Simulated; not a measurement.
# CaO (Fm-3m): Sc_Ca, q = −1, part 2 of 2

Aim: the structure, spin and electronic states of Sc_Ca in CaO (Fm-3m) with charge −1. The model is a cell of 54 host atoms with 1 Ca taken out and 1 Sc put in.

Plane-wave PAW DFT, r2SCAN; relaxation and single points of a defect supercell at fixed charge in a uniform background.

So far: The structure; Geometry, r2SCAN.

### Step 2. Geometry, r2SCAN (continued)

Level of this step: plane-wave PAW DFT, r2SCAN; relaxation of all atoms of a defect supercell at fixed charge in a uniform background; PAW set soft_1.

Relaxation path:

```
step  energy less that of the first step (eV)  largest force component (eV/Å)
   1                                   0.0000                          0.7506
   2                                  -0.0263                          0.8049
   3                                  -0.6574                          0.1165
   4                                  -0.6658                          0.0788
   5                                  -0.6689                          0.0274
   6                                  -0.6692                          0.0298
   7                                  -0.6676                          0.0596
   8                                  -0.6697                          0.0042
```

Relaxation step 7 was tried and not accepted.

The atoms that moved most (Å, from the sites as typed, ahead of the random displacement, the mean shift of all atoms taken out):

```
atom      dx      dy      dz  length
 O34  -0.108   0.006   0.006   0.109
 O44   0.107  -0.006  -0.006   0.108
 O32  -0.006   0.107  -0.007   0.107
 O46   0.006  -0.106   0.006   0.106
 O50   0.006   0.007  -0.105   0.106
 O28  -0.006  -0.006   0.105   0.106
Ca37   0.000   0.014  -0.014   0.020
Ca35  -0.014   0.000   0.013   0.019
```

The largest force component ends at 0.0042 eV/Å, within the tolerance of 0.02 eV/Å. The energy fell by 0.67 eV, counted from the randomly displaced start.

Neighbours of Sc51 at the end:

```
atom  distance (Å)
 O44         2.290
 O34         2.290
 O46         2.291
 O32         2.291
 O28         2.292
 O50         2.293
Ca47         3.371
Ca13         3.371
 Ca9         3.372
Ca35         3.372
Ca37         3.372
Ca21         3.373
Ca45         3.378
Ca15         3.378
Ca53         3.379
Ca33         3.379
```

### Step 3. Single point on the relaxed structure

Defect states can disperse in a cell of this size, so the energy is taken again at a 2×2×2 shifted mesh, on the relaxed structure. This run also reports how far each state near the gap is spread, and the spin density at the nuclei.

The sampling is now a 2×2×2 shifted mesh.

File qm1_M2.point/input.yaml:

```yaml
crystal:
  checkpoint: "../qm1_M2.relax.run"
  host: checkpoint
total_charge: -1
basis:
  ecutwfc: 500
  xc_grid: 2
hamiltonian:
  xc: r2scan
  pseudopotentials: { kind: paw, paw: { folder: soft_1 } }
kpoints:
  mp_grid: { grid: [2, 2, 2], shift: [0.5, 0.5, 0.5] }
magnetization:
  spin_polarized: true
  initial_magnetization: 2
  spin_locking: { lock_magnetization: hard }
scf:
  occupations: { method: fermi_dirac, width: 0.01 }
  max_iter: 80
output:
  forces: true
  eigenvalues: true
  charged_corrections:
    epsilon: 3.85
    static_epsilon: 16.67
    defect_position: [0.666667, 0.666667, 0.333333]
  eigenstates: { localisation: true }
  populations: true
  efg: {}
  band_densities: [{ bands: [v1, v1] }, { bands: [c1, c1] }]
  write_density: true
  write_potential: true
  volumetric_format: npy
checkpoint:
  read: "../qm1_M2.relax.run"
  write: "../qm1_M2.point.run"
  compress: false
  write_wavefunctions: false
  write_every: 100000
```

Started as:

```bash
$ dft run input.yaml --threads 4 --pin off --max-ram 15073MiB --backend cpu --events-out ev --progress --plain --runs-dir out
```

Numbers of over 12 decimals in the logs are rounded to 6 here.

Output:

```text
[...]
crystal.checkpoint: the structure is that of <dir>, a `relax` run, at its step 8: its result, under r2scan at a charge of -1 e; 54 atoms read, 1 with a starting moment; crystal.structure_sha256 for this input is
[...]
Crystal: 54 atoms, lattice volume = 744.345 Å³
Basis set: ecut = 500 eV, 18883 PW (Γ), exchange–correlation on 150×150×150 points (8 copies of the dense FFT grid, shifted against one another)
Bands: 272, of which v1, the nominal top of the filled ones, is band 217 counted from 1 (216 counted from 0)
Symmetry: 1 space group operations
[...]
k-points: 4 of 8 (time reversal used)
[...]
Stability of the state it starts from, as read at its close in the collinear treatment: not read, because the mixer in use, unlike msr1, does not test its closes by its own steps (another_mixer); its run was given moments
Starting moments: Σ|m| = 2 μB on 1 of 54 sites; this step starts from the density that it was given
[...]
SCF iter  20: F=-64946.683260 eV  HF=-64946.683260 eV  |F-HF|=1.19e-9  |Δ(HF+E_count)|=   8.43e-9  Δρ=4.37e-7 (↑4.37e-7 ↓4.07e-7)  dr2=3.41e-9  dr2_τ=8.14e-11  dr2_m=7.42e-11  M=2.000 μB ∫|m|=2.174 μB  ethr=2.87e-12  ⟨swp⟩=6.6  Hψ=10037  notcnv=0
SCF 1 converged in 20 iterations: F = -64946.683260 eV  dr2 = 3.41e-9
[...]
at 2 of the mixer's solves, the last at iteration 6, it left a direction of its history that read negative out of its fit and stepped the other way along it
this state was not tested for a lower state beside it, because the mixer in use, unlike msr1, does not test its closes by its own steps (another_mixer; see scf.mixing.algorithm and scf.lower_state_search)
SCF converged after 20 iterations
Magnetization: 2.0000 μB (218.0000 up, 216.0000 down)
Absolute magnetization: 2.1764 μB (∫|ρ↑−ρ↓|, with the PAW one-centre terms)
[...]
Per-site moments (μB) at R_I (Å): [(0.022965, 0.986643), (-0.000750391, 0.987998), (0.015011, 0.987998), [... 51 left out ...]
Free energy (F): -64946.683260 eV
[...]
Internal energy: -64946.683149 eV  (E = F + TS)
E sigma→0 (E₀):  -64946.683205 eV
Entropy (-TS):   -0.000112 eV (-0.002 meV/atom)
Fermi energy:    12.023954 (↑ 12.225525, ↓ 9.565345) eV
[...]
--- Forces (eV/Å), atoms counted from 1 ---
  atom   1  Ca    -0.03304843    -0.01277704    -0.03886106
  atom   2  O      0.01681261    -0.01387896    -0.01418018
  [... 6 atoms left out ...]
  atom   9  Ca    -0.00619582     0.04966407     0.02381541
  [... 3 atoms left out ...]
  atom  13  Ca    -0.01001296     0.02430781     0.05325856
  [... 14 atoms left out ...]
  atom  28  O      0.01846418     0.07581021    -0.13508254
  [... 3 atoms left out ...]
  atom  32  O      0.01589167    -0.14194387     0.07711444
  [... 1 atom left out ...]
  atom  34  O     -0.10175863    -0.01705451    -0.01837552
  [... 9 atoms left out ...]
  atom  44  O      0.10616783     0.01474512     0.01824408
  [... 1 atom left out ...]
  atom  46  O     -0.01489402     0.13825333    -0.07633057
  atom  47  Ca    -0.00016477    -0.03159190     0.03254569
  [... 2 atoms left out ...]
  atom  50  O     -0.01742335    -0.07814596     0.13492597
  atom  51  Sc     0.00283702    -0.00384622     0.00160881
  [... 3 atoms left out ...]
  max |Σ_I F_I| component: 6.89e-2 eV/Å
--- PAW observables at the nuclei: V_zz in 10²¹ V/m², potentials from the cell's mean, atoms counted from 1 ---
  [... 16 lines on atoms farther from the defect left out ...]
  atom   9  Ca V_zz =    +0.697754   η = 0.2514   by run symmetry: allowed
            electrostatic potential = -2216.756756 V   contact ρ = 41613.778128 e/Å³   contact ρ_s (e/Å³): all electrons -0.048738, valence -0.010726
  [... 6 lines on atoms farther from the defect left out ...]
  atom  13  Ca V_zz =    +0.699821   η = 0.2415   by run symmetry: allowed
[...]
atom  28  O  V_zz =    +1.588300   η = 0.2783   by run symmetry: allowed
[...]
atom  32  O  V_zz =    +1.592625   η = 0.2805   by run symmetry: allowed
[...]
atom  34  O  V_zz =    +1.539303   η = 0.0729   by run symmetry: allowed
[...]
atom  44  O  V_zz =    +1.531067   η = 0.0741   by run symmetry: allowed
[...]
atom  46  O  V_zz =    +1.580248   η = 0.2845   by run symmetry: allowed
[...]
atom  47  Ca V_zz =    +0.643113   η = 0.4882   by run symmetry: allowed
[...]
atom  50  O  V_zz =    +1.592077   η = 0.2804   by run symmetry: allowed
[...]
atom  51  Sc V_zz =    +1.692964   η = 0.1359   by run symmetry: allowed
[...]
--- Charged-cell corrections in eV (Makov–Payne, q = -1.000 e, ε = 3.850 of the electrons, 16.670 with the ions) ---
[...]
E_corr1          = +0.595995  (monopole, q²α_M/2εL)
  F Makov-Payne    = n/a  (the rows are of the electrons' constant alone; dft place-levels tells what screens the charge)
[...]
--- Band table (eV; the first three rows and the last of 8) ---
[...]
[... further k-points left out ...]
--- Löwdin populations: 54 sites ---
  site symbol       q [e]    m [muB]
     0     Ca      8.3367     0.0015
     1      O      7.3676    -0.0023
  [... 6 atoms left out ...]
     8     Ca      8.3316     0.0026
  [... 3 atoms left out ...]
    12     Ca      8.3316     0.0026
  [... 14 atoms left out ...]
    27      O      7.2523    -0.0038
  [... 3 atoms left out ...]
    31      O      7.2521    -0.0037
  [... 1 atom left out ...]
    33      O      7.2513    -0.0075
  [... 9 atoms left out ...]
    43      O      7.2513    -0.0075
  [... 1 atom left out ...]
    45      O      7.2520    -0.0038
    46     Ca      8.3335     0.0042
  [... 2 atoms left out ...]
    49      O      7.2524    -0.0038
    50     Sc     10.1485     0.6374
  [... 3 atoms left out ...]
  spilling = 0.020538 (of n_electrons = 434.000000)
--- Band densities, each state counted as filled ---
  window                                       electrons  max residual (eV)  cut levels
  bands: [v1, v1]                    1.000000 + 1.000000             2.7e-4           0
  bands: [c1, c1]                    1.000000 + 1.000000             3.4e-4           0
```

The job ended after 4.5 min (4 threads of Intel Xeon Platinum 8259CL at 2.50GHz (Skylake/Cascade Lake), shared host; peak memory 5.5 GiB; 17 min of CPU time).

The column dr2 measures how far the density is from self-consistency, as an energy; F and HF (Harris–Foulkes) agree once it is small.

Under r2SCAN at a 2×2×2 shifted mesh the largest force component on this structure is 0.14 eV/Å, so it isn't at rest in these settings.

States next to the filling edge at the first k-point, on the run's own zero (eigenstates.tsv). The participation number counts the atoms that a state is spread over, of 54; bands count from 0.

```
spin  band  energy (eV)  occupation  participation  largest share on  share
down   210        7.013        1.00           23.5                O8   0.07
down   211        7.028        1.00           20.4               O26   0.09
down   212        7.032        1.00           18.3               O26   0.11
down   213        7.162        1.00           27.4               O26   0.06
down   214        7.308        1.00           28.1               O26   0.05
down   215        7.309        1.00           27.3               O26   0.05
down   216       12.039        0.00           37.2              Sc51   0.09
down   217       12.064        0.00           39.4              Sc51   0.08
down   218       12.098        0.00           40.5              Sc51   0.07
down   219       12.546        0.00           41.8              Sc51   0.06
down   220       12.554        0.00           41.0              Sc51   0.06
  up   213        7.159        1.00           27.4               O26   0.06
  up   214        7.308        1.00           28.2               O26   0.05
  up   215        7.310        1.00           27.4               O26   0.05
  up   216       11.826        1.00           14.6              Sc51   0.23
  up   217       11.898        1.00           23.7              Sc51   0.16
  up   218       11.943        1.00           22.8              Sc51   0.17
  up   219       12.399        0.00           30.0              Sc51   0.11
  up   220       12.449        0.00           35.5              Sc51   0.09
  up   221       12.453        0.00           37.7              Sc51   0.08
  up   222       12.898        0.00           23.1              Sc51   0.15
  up   223       12.947        0.00           25.6              Sc51   0.14
```

Under r2SCAN at the first k-point of a 2×2×2 shifted mesh, the highest filled state is spin up, spread over 23 of 54 atoms, and the lowest empty one, 0.10 eV above it, is spin down, spread over 37 of 54 atoms.

Löwdin populations of the atoms near the centre, and their excess over far atoms of the same element, which can also hold differences between inequivalent host sites (the log counts sites from 0):

```
atom  distance from the centre (Å)  electrons  excess
Sc51                          0.01     10.149       -
 O46                          2.29      7.252  -0.116
 O44                          2.29      7.251  -0.116
 O28                          2.29      7.252  -0.115
 O50                          2.29      7.252  -0.115
 O34                          2.29      7.251  -0.116
 O32                          2.30      7.252  -0.115
 Ca9                          3.37      8.332  -0.005
```

The largest moments in the atoms' spheres: Sc51 0.35, Ca15 0.03, Ca33 0.03, Ca47 0.02, Ca37 0.02, Ca13 0.02 μB.

Contact couplings A = (2/3) μ0 ge μB gN μN ρs / (2S h), for each element's most abundant magnetic isotope:

```
atom  isotope  distance from the centre (Å)  contact spin density (e/Å³)  A (MHz)
Sc51     45Sc                          0.01                       -0.520    -41.9
 O44      17O                          2.29                      -0.0363      1.6
 O34      17O                          2.29                      -0.0362      1.6
 O28      17O                          2.29                      -0.0315      1.4
 O46      17O                          2.29                      -0.0314      1.4
 O50      17O                          2.29                      -0.0314      1.4
 O32      17O                          2.30                      -0.0313      1.4
Ca29     43Ca                          4.79                      -0.0566      1.3
 Ca1     43Ca                          4.79                      -0.0565      1.3
Ca11     43Ca                          4.79                      -0.0566      1.3
```

Spin density in the ac plane at fractional y = 0.667, through the centre, with atoms of Ca and Sc within 0.45 Å of it.

Values in e/Å³, 13 rows by 16 columns, each cell a mean:
```
0.01 0.01 0.00 0.00 0.00 0.00 0.00 0.00 0.00 0.00 0.01 0.01 0.00 0.00 0.00 0.00
0.00 0.00 0.00 0.00 0.00 0.00 0.00 0.00 0.00 0.00 0.00 0.00 0.00 0.00 0.00 0.00
0.00 0.00 0.00 0.00 0.00 0.00 0.00 0.00 0.00 0.00 0.00 0.00 0.00 0.00 0.00 0.00
0.00 0.00 0.00 0.00 0.01 0.01 0.00 0.00 0.00 0.00 0.01 0.00 0.00 0.00 0.00 0.00
0.00 0.00 0.00 0.00 0.01 0.01 0.01 0.00 0.00 0.00 0.01 0.01 0.00 0.00 0.00 0.00
0.00 0.00 0.00 0.00 0.00 0.00 0.01 0.00 0.00 0.00 0.00 0.00 0.00 0.00 0.00 0.00
0.00 0.00 0.00 0.00 0.00 0.00 0.00 0.00 0.01 0.01 0.01 0.00 0.00 0.00 0.00 0.00
0.00 0.00 0.00 0.00 0.00 0.00 0.00 0.01 0.02 0.05 0.06 0.02 0.01 0.00 0.00 0.00
0.01 0.01 0.00 0.00 0.01 0.01 0.01 0.01 0.02 0.13 0.23 0.20 0.07 0.01 0.01 0.01
0.00 0.00 0.00 0.00 0.00 0.00 0.00 0.00 0.01 0.02 0.04 0.08 0.05 0.02 0.01 0.00
0.00 0.00 0.00 0.00 0.00 0.00 0.00 0.00 0.00 0.00 0.01 0.01 0.01 0.01 0.00 0.00
0.00 0.00 0.00 0.00 0.00 0.00 0.00 0.00 0.00 0.00 0.00 0.00 0.00 0.00 0.00 0.00
0.01 0.00 0.00 0.00 0.00 0.00 0.00 0.00 0.00 0.01 0.01 0.01 0.00 0.00 0.00 0.01
```
Columns run along a (10.2 Å), rows up along c (10.2 Å). Atoms in or near the plane, at fractional coordinates: Ca at (0.00, 0.00), Ca at (0.00, 0.33), Ca at (0.00, 0.67), Ca at (0.33, 0.00), Ca at (0.33, 0.33), Ca at (0.33, 0.66), Ca at (0.67, 0.00), Sc at (0.67, 0.33), Ca at (0.67, 0.67).

Valence density in the ac plane at fractional y = 0.667, through the centre, with atoms of Ca and Sc within 0.45 Å of it. It is the smooth field of the valence electrons, not physical close to the nuclei.

Ten even steps from '0' (0.1 e/Å³) to '9' (8.2 e/Å³), each cell a mean:
```
65200000256410000036630000014
22100000012210000001220000000
00000000000000000000000000000
00000000000000000000000000000
00000000000000000000000000000
00000000100000000010000000011
31000001342000000244100000134
74100001476300000267510000037
65200000256410000036630000014
22100000012210000001220000000
00000000000000000000000000000
00000000000000000000000000000
00000000000000000000000000000
00000000100000000010000000011
31000001442000000255200000134
74100001476300000279720000037
65200000256410000037840000014
22100000012210000001320000000
00000000000000000000000000000
00000000000000000000000000000
00000000000000000000000000000
00000000100000000010000000011
31000001442000000244200000135
74100001576300000267520000037
```
Columns run along a (10.2 Å), rows up along c (10.2 Å). Atoms in or near the plane, at fractional coordinates: Ca at (0.00, 0.00), Ca at (0.00, 0.33), Ca at (0.00, 0.67), Ca at (0.33, 0.00), Ca at (0.33, 0.33), Ca at (0.33, 0.66), Ca at (0.67, 0.00), Sc at (0.67, 0.33), Ca at (0.67, 0.67).

Electrostatic potential energy in the ac plane at fractional y = 0.667, through the centre, with atoms of Ca and Sc within 0.45 Å of it. With pseudopotentials it is smooth inside the atoms' cores, unlike the true potential.

Ten even steps from '0' (-57 eV) to '9' (12 eV), each cell a mean:
```
01589998510268999740037999862
54689999864478999986457999997
88899999998889999999888999999
99999999999999999999999999999
99999999999999999999999999999
89999997778999998777999999877
36899986324799998422589999731
02699996100379998400158999730
01589998510168999730037999962
54689999864468999985457999997
88899999998889999999888999999
99999999999999999999999999999
99999999999999999999999999999
89999987678999998767899999877
37999986224799997433589999732
02799996100379998510258999730
01589998510168999741147999962
54689999864478999975457999997
88899999998889999999888999999
99999999999999999999999999999
99999999999999999999999999999
89999987678999998767899999866
36899986224799998422589999631
02699996100389998500058999730
```
Columns run along a (10.2 Å; values clipped at the 3rd and 97th percentile), rows up along c (10.2 Å). Atoms in or near the plane, at fractional coordinates: Ca at (0.00, 0.00), Ca at (0.00, 0.33), Ca at (0.00, 0.67), Ca at (0.33, 0.00), Ca at (0.33, 0.33), Ca at (0.33, 0.66), Ca at (0.67, 0.00), Sc at (0.67, 0.33), Ca at (0.67, 0.67).

From the caveats of place-levels on the r2SCAN run of this state at a 2×2×2 shifted mesh, each cut to its opening words:

- charge −1 (2 μB): it parts from the run at its places by a charge that spreads by about 2.5 Å along one vector (1.4 Å or more is wide), by its potential at epsilon 3.85, taken [...]
- charge −1 (2 μB): its alignment with the host at atomic sites is doubtful: the cell is too small to show whether the defect's potential has decayed: take a larger one
- charge −1 (2 μB): its moments are held at its close (magnetization.spin_locking), by a field of 0.169 eV a Bohr magneton, and its energy and levels are of the state that this [...]
- charge −1 (2 μB): flagged: stability check not made

### Step 4. Summary of results

| Property | Result |
| --- | --- |
| charge | −1 |
| total moment | 2.00 μB, locked in the input |
| energy over the lowest state of this charge, uncorrected | 0.22 eV |
| energy gained in the first finished relaxation of this state as set up | 0.67 eV, from the randomly displaced start |
| largest displacement from the ideal sites | 0.11 Å |
| neighbours of Sc51 | O 2.29, O 2.29, O 2.29, O 2.29, O 2.29, O 2.29 Å |
| move of Sc51 off its site | 0.00 Å |
| highest filled state at the first k-point | spin up, spread over 23 of 54 atoms |
| lowest empty state at the first k-point | 0.10 eV above it, spin down, spread over 37 of 54 atoms |

What this shows: At charge −1 the cell relaxes by 0.67 eV from its start (a figure that depends in part on that start) in its first finished relaxation; after the last one (r2SCAN) atoms stand up to 0.11 Å from the ideal sites; at the first k-point the highest filled state is spread over 23 of 54 atoms and the lowest empty one lies 0.10 eV above it. place-levels (r2SCAN) holds charge −1 at 0 μB (lowest) and 2 μB (0.24 eV over the lowest), and puts (0/−1) at 4.23 eV (with band filling) (no change of the lowest state) above the valence top, with a gap of 4.20 eV. Another run of this charge, with another spin or start, lies 0.22 eV lower under r2SCAN at a 2×2×2 shifted mesh, so this is not the ground state. The energy fell by 0.670 eV from the randomly displaced start; against the sites as typed, O34 ends farthest off, by 0.11 Å, once the mean shift is taken out. Limits: r2SCAN makes the gap too small and tends to spread out bound carriers; force components of up to 0.14 eV/Å remain in a run at the final settings.

[Logs are printed without paths, hosts, clocks, repeated set-up lines and the standing remarks that a program may print on its own settings, such as how far it seeks lower states.]

[Hosts, paths, dates, database ids (printed as entryN), source tags and the programs' standing remarks are cut or masked in the printed files.]

[A defect's name tells the site on which it was built; relaxed atoms can leave that site.]

[For some hosts the program warned that the k-mesh of the response run may be too coarse for force constants and the static dielectric constant; such warnings are not shown here.]
